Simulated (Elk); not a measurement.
## Ca2NiN2: moments or none

Aim: find out whether Ca2NiN2 carries moments when they start parallel, and what they gain.

Method: LDA (Perdew-Wang); all-electron APW+lo, Dirac cores, scalar-relativistic bands, in Elk 11.2.3 (patched build).

Most raw output is cut from this account.

## 1. Starting point

It takes space group I4/mmm (No. 139, tetragonal). The conventional cell has a = 3.572 Å, b = 3.572 Å, c = 12.195 Å, α = 90.00°, β = 90.00°, γ = 90.00°. Ca has 5 N at 2.48 to 2.53 Å nearest. Ni has 2 N at 1.75 Å nearest. Nearest to N lie 1 Ni at 1.75 Å and 5 Ca at 2.48 to 2.53 Å. Farther neighbours and most contacts between anions are not listed.

The settings of this session are not all sound (see the inputs), so it shows what such settings give, not the properties of the crystal.

## 2. Order 1, typed as ferro +

The parallel start comes first: it fits the smallest cell, keeps the most symmetry and shows whether parallel moments form.

Moments are seeded by fields in the spheres (the last three columns under atoms), set against the wanted direction and reduced each loop.

elk.in

```
tasks
  0

xctype
  3

rgkmax
  7.0

nempty
  5

swidth
  0.005

reducebf
  0.6

epsengy
  1e-05

maxscl
  100

lmaxi
  3

spinpol
  .true.

sppath
  './'

avec
  -3.37510755037 3.37510755037 11.52216095927
  3.37510755037 -3.37510755037 11.52216095927
  3.37510755037 3.37510755037 -11.52216095927

atoms
  3
  'Ca.in'
  2
  0.3468100000 0.3468100000 0.0000000000   0.000000 0.000000 0.000000
  0.6531900000 0.6531900000 0.0000000000   0.000000 0.000000 0.000000
  'Ni.in'
  1
  0.0000000000 0.0000000000 0.0000000000   0.000000 0.000000 -0.200000
  'N.in'
  2
  0.1433100000 0.1433100000 0.0000000000   0.000000 0.000000 0.000000
  0.8566900000 0.8566900000 0.0000000000   0.000000 0.000000 0.000000

ngridk
  8 8 8
```

Launch:

```sh
> OMP_NUM_THREADS=2 elk
```

It took 4.6 min on 2 threads of AMD EPYC 7R13 (Zen 3), shared host; peak memory 0.19 GiB; 8.9 min of CPU time.

Spin moment in the muffin-tin sphere by atom:

| atom | spin moment in the muffin-tin sphere (μB) |
| --- | --- |
| Ca1 | 0.011 |
| Ca2 | 0.011 |
| Ni3 | 0.326 |
| N4 | 0.064 |
| N5 | 0.064 |

Numbers from this step:

```
density of states at the Fermi level : 3.829 states/eV/cell
moment between the spheres           : 0.1085 μB
magnetization                        : 0.5852 μB
final state                          : ferromagnetic
```

After 30 cycles the largest moment stands at 0.326 μB.

## 3. Run 2 (no spin polarisation)

A run without seeds gives the energy of the state without moments.

Changes to elk.in since step 2:

```diff
@@ -15,5 +15,2 @@
 
-reducebf
-  0.6
-
 epsengy
@@ -26,5 +23,2 @@
   3
-
-spinpol
-  .true.
 
@@ -46,3 +40,3 @@
   1
-  0.0000000000 0.0000000000 0.0000000000   0.000000 0.000000 -0.200000
+  0.0000000000 0.0000000000 0.0000000000   0.000000 0.000000 0.000000
   'N.in'
```

Launch:

```sh
> OMP_NUM_THREADS=2 elk
```

The job ended after 62 s (2 threads; peak memory 0.13 GiB; 1.9 min of CPU time).

Numbers from this step:

```
density of states at the Fermi level : 4.032 states/eV/cell
final state                          : non-magnetic (no spin polarisation)
```

It lies 0.847 meV a seeded atom over the first start.

## 4. An attempt with other settings

A slip in the input shows what the program catches and what it lets pass.

Changes to elk.in since step 2:

```diff
@@ -22,3 +22,3 @@
 maxscl
-  100
+  3
```

Launch:

```sh
> OMP_NUM_THREADS=2 elk
```

Run time: 29 s. Hardware: 2 threads; peak memory 0.19 GiB.

The fault put into the input: too few SCF loops.

The limit on cycles came before convergence; raising it mends this.

## 5. Energies of the orders

These are free energies at a smearing of 0.136 eV, so its entropy term is in the differences. They are divided by the number of seeded atoms, so that cells of unlike size compare.

Orders:

| start | final state | typed order kept | energy over the lowest (meV a seeded atom) | largest sphere moment (μB) | net moment (μB a primitive cell) | DOS at the Fermi level (states/eV a primitive cell) | mesh matched | CPU time (s) |
| --- | --- | --- | --- | --- | --- | --- | --- | --- |
| ferro + | ferromagnetic | yes | 0 | 0.3264 | 0.5852 | 3.829 | yes | 531.8 |
| no spin polarisation | non-magnetic | - | 0.847 | 0 | 0 | 4.032 | yes | 114.6 |

## 6. Orbital moments

Orbital moments arise only with spin–orbit coupling, and measured moments hold them.

The run goes on from the saved lowest state, with the moments along the z axis of the cell.

Changes to elk.in since step 4:

```diff
@@ -1,3 +1,4 @@
 tasks
-  0
+  1
+  15
 
@@ -22,3 +23,3 @@
 maxscl
-  3
+  100
 
@@ -28,2 +29,8 @@
 spinpol
+  .true.
+
+spinorb
+  .true.
+
+cmagz
   .true.
@@ -46,3 +53,3 @@
   1
-  0.0000000000 0.0000000000 0.0000000000   0.000000 0.000000 -0.200000
+  0.0000000000 0.0000000000 0.0000000000   0.000000 0.000000 -0.000200
   'N.in'
```

Launch:

```sh
> OMP_NUM_THREADS=2 elk
```

The job ended after 4.6 min (2 threads; peak memory 0.2 GiB).

Spin moment in the muffin-tin sphere by atom:

| atom | spin moment in the muffin-tin sphere (μB) |
| --- | --- |
| Ca1 | 0.009 |
| Ca2 | 0.009 |
| Ni3 | 0.284 |
| N4 | 0.056 |
| N5 | 0.056 |

Numbers from this step:

```
density of states at the Fermi level : 3.874 states/eV/cell
moment between the spheres           : 0.09425 μB
magnetization                        : 0.5093 μB
final state                          : ferromagnetic
```

Orbital moment <L> in the sphere by atom:

| atom | x (μB) | y (μB) | z (μB) | size |
| --- | --- | --- | --- | --- |
| Ca1 | 0.0000 | 0.0000 | -0.0002 | 0.0002 |
| Ca2 | 0.0000 | 0.0000 | -0.0002 | 0.0002 |
| Ni3 | 0.0000 | 0.0000 | 0.0122 | 0.0122 |
| N4 | 0.0000 | 0.0000 | -0.0003 | 0.0003 |
| N5 | 0.0000 | 0.0000 | -0.0003 | 0.0003 |

## 7. What came out

| Property | Result |
| --- | --- |
| lower run | with moments |
| largest site moment | 0.326 μB |
| energy gained by spin polarisation | 0.847 meV a seeded atom |
| with spin–orbit coupling: largest spin moment and its orbital moment | 0.284 and 0.0122 μB |

In words: The crystal holds moments, up to 0.326 μB, and gains 0.847 meV a seeded atom by them. Spin polarisation gains little. The orbital moment is almost quenched. No antiferromagnetic order was tried, so the session says nothing on how the moments order. A linearisation energy was not found in some loops, which can move the energies.

[Logs and program files are shortened in this print: banners, set-up blocks, solver, clock and traceback lines can be left out without a mark of their own.]

[Logs are printed without paths, hosts, clocks, repeated set-up lines and the standing remarks that a program may print on its own settings, such as how far it seeks lower states.]

[Hosts, paths, dates, database ids (printed as entryN), source tags and the programs' standing remarks are cut or masked in the printed files.]

[Where a cell is said to come from a database of computed structures, the database is the Materials Project.]
